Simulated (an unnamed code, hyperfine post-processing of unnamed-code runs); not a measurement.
**Hyperfine shifts in MnS2 (Hauerite) from spin-polarised DFT**

Aim: the shifts that the unpaired electrons of Mn give to the NMR lines of 33S in MnS2 (Hauerite) at 340 K.

Main program and level: unnamed code; DFT, PBEsol+U, plane-wave PAW, default files (PAW set soft_2), collinear spin, scalar-relativistic.

Report form: the programs' logs are mostly left out.

## Step 1: Starting point

The structure is cubic, space group Pa-3 (No. 205). Conventional cell: a = 6.097 Å, b = 6.097 Å, c = 6.097 Å, α = 90.00°, β = 90.00°, γ = 90.00°. Nearest to Mn lie 6 S at 2.59 Å. Nearest to S lie 1 S at 2.09 Å and 3 Mn at 2.59 Å. Farther neighbours and most contacts between anions are not listed.

Structure file:

```cif
data_structure
_symmetry_space_group_name_H-M 'Pa-3'
_symmetry_Int_Tables_number 205
_cell_length_a 6.0970
_cell_length_b 6.0970
_cell_length_c 6.0970
_cell_angle_alpha 90.000
_cell_angle_beta 90.000
_cell_angle_gamma 90.000
_cell_volume 226.65
loop_
_atom_site_label
_atom_site_type_symbol
_atom_site_symmetry_multiplicity
_atom_site_Wyckoff_symbol
_atom_site_fract_x
_atom_site_fract_y
_atom_site_fract_z
_atom_site_occupancy
Mn1 Mn 4 a 0.00000 0.50000 0.50000 1
S1 S 8 c 0.40104 0.09896 0.90104 1
```

The cell is an entry of the Crystallography Open Database; it need not be the form that is stable at ambient conditions. The atoms were relaxed beforehand at this level of theory at fixed cell, with all moments parallel.

## Step 2: The ferromagnetic state

With all Mn moments parallel, the spin density at each nucleus is that of the fully magnetised paramagnet. A Hubbard U holds the open shell closer to the ion than the plain functional does, which changes how much spin reaches the ligands.

input.yaml reads:

```yaml
crystal:
  lattice:
    - [6.097, 0.0, 0.0]
    - [0.0, 6.097, 0.0]
    - [0.0, 0.0, 6.097]
  atoms:
    - { symbol: Mn, position: [0.0, 0.5, 0.5], spin: 3.0 }
    - { symbol: Mn, position: [0.5, 0.5, 0.0], spin: 3.0 }
    - { symbol: Mn, position: [0.5, 0.0, 0.5], spin: 3.0 }
    - { symbol: Mn, position: [0.0, 0.0, 0.0], spin: 3.0 }
    - { symbol: S, position: [0.4010384301, 0.0989615699, 0.9010384301] }
    - { symbol: S, position: [0.0989615699, 0.9010384301, 0.4010384301] }
    - { symbol: S, position: [0.9010384301, 0.4010384301, 0.0989615699] }
    - { symbol: S, position: [0.5989615699, 0.5989615699, 0.5989615699] }
    - { symbol: S, position: [0.5989615699, 0.9010384301, 0.0989615699] }
    - { symbol: S, position: [0.9010384301, 0.0989615699, 0.5989615699] }
    - { symbol: S, position: [0.0989615699, 0.5989615699, 0.9010384301] }
    - { symbol: S, position: [0.4010384301, 0.4010384301, 0.4010384301] }
magnetization:
  spin_polarized: true
kpoints:
  mp_grid: { grid: [4, 4, 4] }
scf:
  lower_state_search: "off"
  occupations: { method: fermi_dirac, width: 0.02 }
hamiltonian:
  xc: pbesol
  hubbard: [{ species: Mn, l: d, u_eff: 3.9 }]
output:
  efg:
    contact_densities: true
    quadrupole_moments_barn: { Mn: 0.33, S: -0.0694 }
  forces: false
  write_density: true
  write_potential: true
  elf: true
  volumetric_format: npy
```

Launch:

```bash
dft run input.yaml --threads 4 --pin off --max-ram 8192MiB --backend cpu --events-out ev --progress --plain --runs-dir out
```

It took 7.7 s on 4 threads of Arm Neoverse V2, shared host; peak memory 0.94 GiB; 28 s of CPU time.

The cell holds 20.00 μB on 4 Mn, so S = 2.50. The contact field is B = (2μ₀/3) μB ρ_s, 7.769 T for 1 e/Å³, and A_iso = γB/(2πS) sums over all ions. The valence part leaves out the polarisation of the shells that the files keep in the core (H has none; for Li and Na most or all inner electrons count as valence):

```
site  atom  atoms in cell               links to Mn  field (T)  valence part (T)  A_iso (MHz)
   S     5              8  bonded to 3 Mn at 2.59 Å       12.0              12.1         15.8
```

Spin density in the ac plane at fractional y = 0.000, with atoms of Mn within 0.2 Å of it.

Ten even steps from '_' (0.0 e/Å³) to '@' (7.6 e/Å³), each cell a mean:
```
**::__________________________..==
..______________________________..
__________________________________
__________________________________
__________________________________
__________________________________
________________....______________
______________::**++..____________
______________--@@**..____________
______________..--::______________
__________________________________
__________________________________
__________________________________
__________________________________
__________________________________
--..____________________________::
@@--__________________________..**
```
Columns run along a (6.1 Å), rows up along c (6.1 Å). Atoms in or near the plane, at fractional coordinates: Mn at (0.50, 0.50), Mn at (0.00, 0.00).

## Step 3: One ion reversed at a time

Above the ordering point the moments are not free: their couplings set the Weiss constant, which scales every shift. Reversing one ion measures these couplings, and shows at once how much of each shift that ion sends.

input.yaml, as its differences from that of step 2:

```diff
@@ -6,6 +6,6 @@
   atoms:
-    - { symbol: Mn, position: [0.0, 0.5, 0.5], spin: 3.0 }
-    - { symbol: Mn, position: [0.5, 0.5, 0.0], spin: 3.0 }
-    - { symbol: Mn, position: [0.5, 0.0, 0.5], spin: 3.0 }
-    - { symbol: Mn, position: [0.0, 0.0, 0.0], spin: 3.0 }
+    - { symbol: Mn, position: [0.0, 0.5, 0.5], spin: -4.4 }
+    - { symbol: Mn, position: [0.5, 0.5, 0.0], spin: 4.4 }
+    - { symbol: Mn, position: [0.5, 0.0, 0.5], spin: 4.4 }
+    - { symbol: Mn, position: [0.0, 0.0, 0.0], spin: 4.4 }
     - { symbol: S, position: [0.4010384301, 0.0989615699, 0.9010384301] }
@@ -33,5 +33 @@
   forces: false
-  write_density: true
-  write_potential: true
-  elf: true
-  volumetric_format: npy
```

Wall time 7.8 s (4 threads); peak memory 0.99 GiB; 29 s of CPU time.

The parallel state has -22554.2780 eV at zero smearing. Each flip reverses one ion with all its periodic images. It gives an energy and, by half the change of the contact field, the share of that set of ions in each shift at 340 K (ppm; atoms of one site can get unlike shares):

```
atom reversed  energy (eV)  change (meV)            S
          Mn1  -22554.4506        -172.6  995 / 18100
```

In mean-field theory Θ = ΔE (S + 1) / (6 S k_B): Θ = -467 K. Couplings between an ion and its own images are missing, but in this cell they lie beyond the nearest magnetic neighbours. Θ = 0 is used for the shifts.

## Step 4: The ladder of functionals

Spin transfer to the ligands hangs on how far the functional delocalises the open shell, so other levels show how much the fields depend on it.

Contact fields (T) with all moments parallel; times on 4 threads of Arm Neoverse V2, shared host.

```
              level  moment (μB)   time     S
PBEsol +U Mn 3.9 eV        20.00  7.7 s  12.0
  PBEsol +U Mn 3 eV        20.00  7.1 s  12.9
  PBEsol +U Mn 5 eV        20.00  5.8 s  11.0
```

## Step 5: From fields to shifts

The shift is δ = B · g μB (S + 1) / (3 k_B (T − Θ)) with g = 2; at 340 K and Θ = 0 K one tesla gives 4610 ppm. The anisotropy is a sum over point dipoles on the Mn ions, scaled alike; on atoms bound to Mn, spin in their own p shell adds an anisotropy that this leaves out.

```
site  nucleus  δ_iso (ppm)  with the calculated Θ  reduced anisotropy (ppm)  asymmetry
   S      33S        55500                  23400                     -1890       0.00
```

The reduced anisotropy is δ_zz − δ_iso, with zz the principal value farthest from δ_iso. The Weiss constant adds its own doubt: exchange couplings from semilocal functionals with a U can miss even their sign, and a Θ lower by 100 K would lower every shift by 23 %.

## Step 6: A run that failed

One trial run was spoilt on purpose (too few SCF iterations).

input.yaml, as its differences from that of step 3:

```diff
@@ -6,6 +6,6 @@
   atoms:
-    - { symbol: Mn, position: [0.0, 0.5, 0.5], spin: -4.4 }
-    - { symbol: Mn, position: [0.5, 0.5, 0.0], spin: 4.4 }
-    - { symbol: Mn, position: [0.5, 0.0, 0.5], spin: 4.4 }
-    - { symbol: Mn, position: [0.0, 0.0, 0.0], spin: 4.4 }
+    - { symbol: Mn, position: [0.0, 0.5, 0.5], spin: 3.0 }
+    - { symbol: Mn, position: [0.5, 0.5, 0.0], spin: 3.0 }
+    - { symbol: Mn, position: [0.5, 0.0, 0.5], spin: 3.0 }
+    - { symbol: Mn, position: [0.0, 0.0, 0.0], spin: 3.0 }
     - { symbol: S, position: [0.4010384301, 0.0989615699, 0.9010384301] }
@@ -25,2 +25,3 @@
   occupations: { method: fermi_dirac, width: 0.02 }
+  max_iter: 3
 hamiltonian:
@@ -32,2 +33,2 @@
     quadrupole_moments_barn: { Mn: 0.33, S: -0.0694 }
-  forces: false
+  forces: true
```

The job ended after 3.4 s (4 threads; peak memory 0.89 GiB).

It did not converge. It gives no fields.

## Step 7: Summary of results

```
spin of Mn                                   : 2.50
Weiss constant, mean field (rough, not used) : -467 K
33S contact shift at 340 K, Θ = 0 K          : 55500 ppm
```

In words: At 340 K the Mn moments shift 33S on S by 55500 ppm, scaled with a pure Curie law. No measured Weiss constant is at hand, and the one from single flips is too rough to scale with, so the shifts are given for a pure Curie law; the couplings found are strong, so their size is uncertain by a factor of two or more. The calculated Θ of -467 K would multiply them by 0.42. Over the levels shown that keep the moment, the field at S runs from 11.0 T (PBEsol +U Mn 5 eV) to 12.9 T (PBEsol +U Mn 3 eV). 1 further run of this session (trial settings, or flips that did not finish) is not shown. All this holds only well above the ordering temperature and the strongest exchange, neither of which is computed. The orbital (chemical) shift and the pseudocontact shift from g anisotropy are not included. Couplings this strong may order the moments above this temperature, where no paramagnetic shift is seen. For anions bound to the magnetic ion the point-dipole anisotropy lacks the spin in their own p orbitals, and their lines are broad and relax fast. The dipole sum is for a spherical crystallite; bulk susceptibility, which broadens real lines, and quadrupolar couplings are left out.

[Logs are printed without paths, hosts, clocks, repeated set-up lines and the standing remarks that a program may print on its own settings, such as how far it seeks lower states.]

[Hosts, paths, dates, database ids (printed as entryN), source tags and the programs' standing remarks are cut or masked in the printed files.]
